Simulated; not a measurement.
# Electron–phonon renormalisation of the gap of MgO (Periclase)

Aim: by how much do lattice vibrations shift the gap of MgO (Periclase) at 0 K and on heating? The cell was relaxed beforehand at this level; its volume lies 0.2 % under that of the starting entry.

Method: DFT PBEsol, scalar-relativistic, plane waves, PAW.

**Measured values to reproduce.**

For MgO, rocksalt (phase in multiphase steam-pyrolysed phosphate tailings), “Study on Pyrolysis Characteristics of Phosphate Tailings under H2O Atmosphere” (2024, pmc:11084758) gives, by powder XRD, Rietveld refinement: lattice constant a 4.21322 ± 5e-05 Å [refined as one phase in multiphase pyrolysed phosphate tailings, not a pure sample].

For MgO, rocksalt (bulk crystal), “Electronic structure of alkaline earth and post-transition metal oxides” (2009, arxiv:0908.1581) quotes earlier work: band gap (literature experimental gap) 7.83 eV [Literature value based on experiment; other listed experimental values range from 7.7 to …].

For MgO, rocksalt (wedged single crystal slab, 295 K), “Infrared Optical Properties of Ferropericlase (Mg1-xFexO): Experiment and Theory” (2007, arxiv:0704.2267) gives, by infrared reflectance, oscillator fit: infrared mode (TO phonon at Gamma (T1u)) 396.5 cm⁻¹.

Most raw output is cut from this account.

The database entry behind the starting cell differs from later determinations by our own check (about 0.1 % long), so it need not match the best structure at ambient conditions.

## (1) The starting structure

Symmetry: Fm-3m, No. 225, cubic system. Conventional cell: a = 4.214 Å, b = 4.214 Å, c = 4.214 Å, α = 90.00°, β = 90.00°, γ = 90.00°. Nearest to Mg lie 6 O at 2.11 Å. O has 6 Mg at 2.11 Å nearest. Farther neighbours and most contacts between anions are not listed.

## (2) Tight relaxation

The runs that follow take small differences, which need a base closer to rest than an ordinary relaxation gives.

File input.yaml:

```yaml
crystal:
  lattice:
    - [0.0, 2.1071293803, 2.1071293803]
    - [2.1071293803, 0.0, 2.1071293803]
    - [2.1071293803, 2.1071293803, 0.0]
  atoms:
    - { symbol: Mg, position: [0.0, 0.0, 0.0] }
    - { symbol: O, position: [0.5, 0.5, 0.5] }
kpoints:
  mp_grid: { grid: [10, 10, 10] }
hamiltonian:
  xc: pbesol
scf:
  occupations: { method: fixed }
output:
  forces: true
  stress: true
  eigenvalues: true
relax:
  adjacent_minimum: "off"
  f_tol: 0.001
  max_steps: 60
  cell: { stress_tol: 0.01 }
```

Started as:

```bash
dft run input.yaml --threads 16 --pin off --max-ram 61440MiB --backend cuda --events-out ev --progress --plain --runs-dir out
```

It took 1.9 s on 1 × NVIDIA GB200 with 16 threads of Arm Neoverse V2, shared host; peak memory 0.98 GiB; 3.2 s of CPU time.

Little changed from the start: no atom moved by 0.005 Å and no cell edge by 0.1 %.

This step gave:

| Property | Result |
| --- | --- |
| free energy | -2475.8714 eV |
| pressure | -0.009412 GPa |
| energy per atom | -1237.9357 eV |
| volume per atom | 9.355 Å³ |
| VBM k | 0, 0, 0 |
| CBM k | 0, 0, 0 |
| gap on the ground-state mesh | 4.619 eV |
| direct gap on the ground-state mesh | 4.619 eV |

## (3) Effective masses

The curvature is taken from levels at small steps around each extremum, in 13 directions and at two step lengths.

File input.yaml:

```yaml
crystal:
  lattice:
    - [0.0, 2.1070990696, 2.1070990696]
    - [2.1070990696, 0.0, 2.1070990696]
    - [2.1070990696, 2.1070990696, 0.0]
  atoms:
    - { symbol: Mg, position: [0.0, 0.0, 0.0] }
    - { symbol: O, position: [0.5, 0.5, 0.5] }
kpoints:
  mp_grid: { grid: [10, 10, 10] }
hamiltonian:
  xc: pbesol
scf:
  occupations: { method: gaussian, width: 0.01 }
  n_extra_bands: 8
output:
  eigenvalues: true
  eigenstates:
    kpoints:
      - [0.0, 0.0, 0.0]
      - [0.0, 0.002682842, 0.002682842]
      - [0.002682842, 0.0, 0.002682842]
      - [0.002682842, 0.002682842, 0.0]
      - [0.001897056, 0.001897056, 0.003794111]
      - [-0.001897056, 0.001897056, 0.0]
      - [0.001897056, 0.003794111, 0.001897056]
      - [-0.001897056, 0.0, 0.001897056]
      [... 98 more points cut here ...]
checkpoint:
  read: start.run
  write: ck
  compress: false
  write_wavefunctions: false
  write_every: 100000
```

Run time: 1.4 s. Hardware: 1 × NVIDIA GB200 with 16 threads; peak memory 0.97 GiB; 2.1 s of CPU time.

This step gave:

```yaml
gap: 4.619 eV
least_direct_gap_at_the_extrema: 4.619 eV
```

Principal masses from central differences at 0.008 and 0.03 1/Å; none where several bands meet, where no mass tensor could be fitted or where the gap at the point is too small for a parabola. Band extrema:

```
      band    point  k1  k2  k3  valleys in the zone  degeneracy  E - E_VBM (eV)  direct gap there (eV)  m1 (m_e)  m2 (m_e)  m3 (m_e)  DOS mass of one valley (m_e)  conductivity mass (m_e)  non-parabolicity (1/eV)
conduction  (0,0,0)   0   0   0                    1           1           4.619                  4.619     0.341     0.341     0.341                         0.341                    0.341                        -
   valence  (0,0,0)   0   0   0                    1           3               0                  4.619         -         -         -                             -                        -                        -
```

Cartesian directions of the cell. Directional masses, by row:

```
      band    point  branch from the edge  offset from the edge (eV)  m along 100 (m_e)  m along 010 (m_e)  m along 001 (m_e)  m along 110 (m_e)  m along 101 (m_e)  m along 011 (m_e)  m along 111 (m_e)
conduction  (0,0,0)                     1                          0              0.341              0.341              0.341              0.341              0.341              0.341              0.341
   valence  (0,0,0)                     1                          0               2.08               2.08               2.08               5.65               5.65               5.65                3.6
   valence  (0,0,0)                     2                          0               2.08               2.08               2.08               2.08               2.08               2.08                3.6
   valence  (0,0,0)                     3                          0              0.381              0.381              0.381              0.342              0.342              0.342               0.33
```

The refined gap is 4.619 eV, within a few meV of the value on the ground-state mesh. The valence top is threefold here, which spin–orbit coupling would split.

## (4) Linear response at Γ

Polar scattering is set by the two dielectric constants and the longitudinal optical modes, which linear response at the zone centre gives.

input.yaml, the sections that differ from step 3:

```yaml
scf:
  occupations: { method: fixed }
output:
  eigenvalues: true
phonons:
  method: dfpt
  dielectric: true
  rigid_motions: translations
# crystal, kpoints, hamiltonian: as in step 3
# checkpoint: removed
```

It took 2.8 s on 1 × NVIDIA GB200 with 16 threads; peak memory 1.3 GiB; 12 s of CPU time.

This step gave:

* Γ frequencies: 0, 0, 0, 387.5, 387.5, 387.5 cm⁻¹ (negative: imaginary), no LO-TO term
* point group: m-3m

ε∞:

```
3.25 0.00 0.00
0.00 3.25 0.00
0.00 0.00 3.25
```

ε₀ (ions relaxed, fixed cell):

```
10.36  0.00  0.00
 0.00 10.36  0.00
 0.00  0.00 10.36
```

Born charge (rows field, columns displacement) (e), principal values of the symmetric part by kind of site:

```
atom  atoms with these values    low  middle   high   mean
 Mg1                        1   1.98    1.98   1.98   1.98
  O2                        1  -1.98   -1.98  -1.98  -1.98
```

In full for O2:

```
-1.98  0.00  0.00
 0.00 -1.98  0.00
 0.00  0.00 -1.98
```

Transverse modes. Lines of the infrared spectrum (strongest = 100):

```
position (cm⁻¹)  label  IR intensity ((D/A)^2/amu), degenerate modes summed, relative
            388    T1u                                                            100
```

No LO-TO term; unit eigenvectors of the mass-weighted matrix. The modes at Γ (shares of kinetic energy by element, %):

```
mode  frequency (cm⁻¹)  symmetry  Mg %  O %
   1               0.0       T1u    60   40
   2               0.0       T1u    60   40
   3               0.0       T1u    60   40
   4             387.5       T1u    40   60
   5             387.5       T1u    40   60
   6             387.5       T1u    40   60
```

Displacements in mode 6 (387.5 cm⁻¹), the largest set to 1:
```
Mg1 -0.01 -0.66  0.00
O2   0.01  1.00  0.00
```

The ions raise the dielectric constant from 3.25 to 10.4, as means over the axes. At Γ itself the modes leave out the LO-TO term; with it the longitudinal polar modes lie above their transverse partners.

## (5) Phonons, q mesh 3×3×3

input.yaml, the sections that differ from step 4:

```yaml
kpoints:
  mp_grid: { grid: [12, 12, 12] }
phonons:
  method: dfpt
  qmesh: [3, 3, 3]
  temperatures: { t_max: 1000, t_step: 50 }
  qpath:
    path:
      - [[0.0, 0.0, 0.0], [0.5, 0.0, 0.5], [0.5, 0.25, 0.75], [0.375, 0.375, 0.75], [0.0, 0.0, 0.0], [0.5, 0.5, 0.5], [0.625, 0.25, 0.625], [0.5, 0.25, 0.75], [0.5, 0.5, 0.5], [0.375, 0.375, 0.75]]
      - [[0.625, 0.25, 0.625], [0.5, 0.0, 0.5]]
    npoints: 10
# crystal, hamiltonian, scf, output: as in step 4
```

Elapsed: 3.3 s, on 1 × NVIDIA GB200 with 16 threads; peak memory 1.2 GiB; 15 s of CPU time.

This step gave:

```
free energy                                             : -2475.8715 eV
ε static absent                                         : rigid_motions_undeclared
lowest frequency on the path                            : 0 cm⁻¹
zero point energy                                       : 0.1443 eV/cell
unstable on mesh                                        : no
share of imaginary modes                                : 0
highest frequency on the path or at a solved wavevector : 691.2 cm⁻¹
mean frequency                                          : 387.9 cm⁻¹
mean sound speed                                        : 6.068 km/s
Debye temperature (second moment)                       : 750 K, from the second moment of the spectrum
logarithmic mean frequency                              : 369.7 cm⁻¹
```

LO-TO term included. The phonon branches at the labelled points (cm⁻¹):

```
    point  branch 1  branch 2  branch 3  branch 4  branch 5  branch 6
        Γ         0         0         0       388       388       692
  halfway       209       209       325       412       412       602
        X       282       282       398       440       440       549
  halfway       309       313       391       435       454       532
        W       339       364       364       427       490       490
  halfway       308       370       380       418       479       508
        K       287       376       385       409       479       514
  halfway       207       247       350       357       422       623
        Γ         0         0         0       388       388       692
  halfway       176       176       319       377       377       659
        L       276       276       357       357       536       561
  halfway       282       316       375       418       484       541
        U       287       376       385       409       479       514
  halfway       308       370       380       418       479       508
        W       339       364       364       427       490       490
  halfway       289       321       384       431       469       535
        L       276       276       357       357       536       561
  halfway       282       316       375       418       484       541
        K       287       376       385       409       479       514
jump to U       287       376       385       409       479       514
  halfway       284       312       395       432       452       540
        X       282       282       398       440       440       549
```

Tetrahedra on 27 27 27, mean over bins of 10 cm⁻¹. Phonon density of states against wavenumber; read off at these points:

```
wavenumber (cm⁻¹)  phonon density of states (1/cm⁻¹/cell)
                5                                       0
               25                                  4.0e-5
               45                                  1.6e-4
               65                                  3.5e-4
               75                                  4.7e-4
               95                                  7.7e-4
              115                                 0.00115
              135                                 0.00163
              155                                 0.00221
              175                                 0.00295
              195                                 0.00389
              215                                  0.0052
              225                                 0.00606
              245                                 0.00859
              265                                  0.0140
              285                                  0.0293
              305                                  0.0141
              325                                  0.0104
              345                                 0.00858
              355                                  0.0146
              375                                  0.0237
              395                                  0.0403
              415                                  0.0264
              425                                  0.0326
              435                                  0.0220
              455                                  0.0145
              475                                 0.00852
              485                                 0.00523
              505                                 0.00558
              525                                 0.00957
              545                                  0.0120
              565                                 0.00714
              585                                 0.00521
              605                                 0.00427
              625                                 0.00353
              635                                 0.00317
              655                                 0.00244
              675                                 0.00155
              695                                  5.0e-5
```

The highest branch reaches 692 cm⁻¹ on this path, at Γ. No branch goes imaginary on this path.

## (6) Reference at rest, 54 atoms

The undisplaced cell with the same mesh and settings, so that errors cancel in the differences.

System of this step: MgO (Periclase). The cell holds 54 atoms: 27 Mg and 27 O. Cell: a = 8.940 Å, b = 8.940 Å, c = 8.940 Å, α = 60.0°, β = 60.0°, γ = 60.0°. It derives from MgO, repeated 3×3×3.

File input.yaml:

```yaml
crystal:
  lattice:
    - [0.0, 6.3212972088, 6.3212972088]
    - [6.3212972088, 0.0, 6.3212972088]
    - [6.3212972088, 6.3212972088, 0.0]
  atoms:
    - { symbol: Mg, position: [0.0, 0.0, 0.0] }
    - { symbol: Mg, position: [0.3333333333, 0.0, 0.0] }
    - { symbol: Mg, position: [0.6666666667, 0.0, 0.0] }
    - { symbol: Mg, position: [0.0, 0.3333333333, 0.0] }
    - { symbol: Mg, position: [0.3333333333, 0.3333333333, 0.0] }
    - { symbol: Mg, position: [0.6666666667, 0.3333333333, 0.0] }
    - { symbol: Mg, position: [0.0, 0.6666666667, 0.0] }
    - { symbol: Mg, position: [0.3333333333, 0.6666666667, 0.0] }
[... 42 atom lines left out ...]
    - { symbol: O, position: [0.8333333333, 0.5, 0.8333333333] }
    - { symbol: O, position: [0.1666666667, 0.8333333333, 0.8333333333] }
    - { symbol: O, position: [0.5, 0.8333333333, 0.8333333333] }
    - { symbol: O, position: [0.8333333333, 0.8333333333, 0.8333333333] }
kpoints:
  mp_grid: { grid: [2, 2, 2] }
hamiltonian:
  xc: pbesol
scf:
  occupations: { method: gaussian, width: 0.01 }
  n_extra_bands: 13
output:
  stress: true
  eigenvalues: true
  eigenstates: { kpoints: [[0.0, 0.0, 0.0], [0.0, 0.0, 0.0]] }
```

Wall time 1.7 s (1 × NVIDIA GB200 with 16 threads); peak memory 1.2 GiB.

This step gave:

```
free energy     : -66848.5179 eV
pressure        : -0.01920 GPa
energy per atom : -1237.9355 eV
```

From the run's Fermi level; bands 1 to 216 are filled. Levels at the listed points:

```
k1  k2  k3  band 214 (eV)  band 215 (eV)  band 216 (eV)  band 217 (eV)  band 218 (eV)  band 219 (eV)
 0   0   0         -2.309         -2.309         -2.309          2.309          5.225          5.225
 0   0   0         -2.309         -2.309         -2.309          2.309          5.225          5.225
```

The run ends at a pressure of -0.02 GPa.

## (7) Thermal line, sign 1

All modes are displaced at once by their r.m.s. amplitudes at 0 K with random signs.

File input.yaml:

```yaml
crystal:
  lattice:
    - [0.0, 6.3212972088, 6.3212972088]
    - [6.3212972088, 0.0, 6.3212972088]
    - [6.3212972088, 6.3212972088, 0.0]
  atoms:
    - { symbol: Mg, position: [-0.0042271862, 0.0174159037, -0.0108044182] }
    - { symbol: Mg, position: [0.3421858209, -0.003229529, 0.0075327564] }
    - { symbol: Mg, position: [0.6734751619, -0.0069616708, 0.0081363219] }
    - { symbol: Mg, position: [-0.0035408897, 0.3343696319, -0.0017112735] }
    - { symbol: Mg, position: [0.3369567727, 0.3286314901, 0.005232875] }
    - { symbol: Mg, position: [0.6720495363, 0.3288499722, -0.0090414198] }
    - { symbol: Mg, position: [0.0018185408, 0.6611121355, -4.38651e-05] }
    - { symbol: Mg, position: [0.3309302767, 0.6696772023, -0.0063704569] }
[... 42 atom lines left out ...]
    - { symbol: O, position: [0.8217533464, 0.5081952461, 0.8319556939] }
    - { symbol: O, position: [0.1639727041, 0.8332192923, 0.8237710804] }
    - { symbol: O, position: [0.4931559735, 0.8386048334, 0.8345766853] }
    - { symbol: O, position: [0.8402230107, 0.8325251238, 0.8304996222] }
kpoints:
  mp_grid: { grid: [2, 2, 2] }
hamiltonian:
  xc: pbesol
scf:
  occupations: { method: gaussian, width: 0.01 }
  n_extra_bands: 13
output:
  stress: true
  eigenvalues: true
  eigenstates: { kpoints: [[0.0, 0.0, 0.0], [0.0, 0.0, 0.0]] }
```

Elapsed: 1.9 s, on 1 × NVIDIA GB200 with 16 threads; peak memory 1.3 GiB; 4.3 s of CPU time.

This step gave:

| Item | Value |
| --- | --- |
| free energy | -66846.5433 eV |
| pressure | 1.576 GPa |
| energy per atom | -1237.8989 eV |

From the run's Fermi level; bands 1 to 216 are filled. Levels at the listed points:

```
k1  k2  k3  band 214 (eV)  band 215 (eV)  band 216 (eV)  band 217 (eV)  band 218 (eV)  band 219 (eV)
 0   0   0         -2.269         -2.259         -2.217          2.217          4.843          4.903
 0   0   0         -2.269         -2.259         -2.217          2.217          4.843          4.903
```

The run ends at a pressure of 1.58 GPa.

## (8) Displaced supercell, sign -1

The mirror configuration, which cancels the odd orders.

File input.yaml:

```yaml
crystal:
  lattice:
    - [0.0, 6.3212972088, 6.3212972088]
    - [6.3212972088, 0.0, 6.3212972088]
    - [6.3212972088, 6.3212972088, 0.0]
  atoms:
    - { symbol: Mg, position: [0.0042271862, -0.0174159037, 0.0108044182] }
    - { symbol: Mg, position: [0.3244808457, 0.003229529, -0.0075327564] }
    - { symbol: Mg, position: [0.6598581714, 0.0069616708, -0.0081363219] }
    - { symbol: Mg, position: [0.0035408897, 0.3322970348, 0.0017112735] }
    - { symbol: Mg, position: [0.3297098939, 0.3380351766, -0.005232875] }
    - { symbol: Mg, position: [0.661283797, 0.3378166944, 0.0090414198] }
    - { symbol: Mg, position: [-0.0018185408, 0.6722211978, 4.38651e-05] }
    - { symbol: Mg, position: [0.33573639, 0.663656131, 0.0063704569] }
[... 42 atom lines left out ...]
    - { symbol: O, position: [0.8449133202, 0.4918047539, 0.8347109728] }
    - { symbol: O, position: [0.1693606292, 0.8334473744, 0.8428955862] }
    - { symbol: O, position: [0.5068440265, 0.8280618333, 0.8320899814] }
    - { symbol: O, position: [0.826443656, 0.8341415428, 0.8361670444] }
kpoints:
  mp_grid: { grid: [2, 2, 2] }
hamiltonian:
  xc: pbesol
scf:
  occupations: { method: gaussian, width: 0.01 }
  n_extra_bands: 13
output:
  stress: true
  eigenvalues: true
  eigenstates: { kpoints: [[0.0, 0.0, 0.0], [0.0, 0.0, 0.0]] }
```

It took 1.9 s on 1 × NVIDIA GB200 with 16 threads; peak memory 1.3 GiB; 4.2 s of CPU time.

Numbers from this step:

- free energy: -66846.5588 eV
- pressure: 1.566 GPa
- energy per atom: -1237.8992 eV

From the run's Fermi level; bands 1 to 216 are filled. Levels at the listed points:

```
k1  k2  k3  band 214 (eV)  band 215 (eV)  band 216 (eV)  band 217 (eV)  band 218 (eV)  band 219 (eV)
 0   0   0         -2.272         -2.229         -2.219          2.219          4.888          4.987
 0   0   0         -2.272         -2.229         -2.219          2.219          4.888          4.987
```

The run ends at a pressure of 1.57 GPa.

(Part 1 of 2 ends here.)

[Launcher and loader lines and one remark on files are left out of these logs.]

[Logs are printed without paths, hosts, clocks, repeated set-up lines and the standing remarks that a program may print on its own settings, such as how far it seeks lower states.]

[Hosts, paths, dates, database ids (printed as entryN), source tags and the programs' standing remarks are cut or masked in the printed files.]
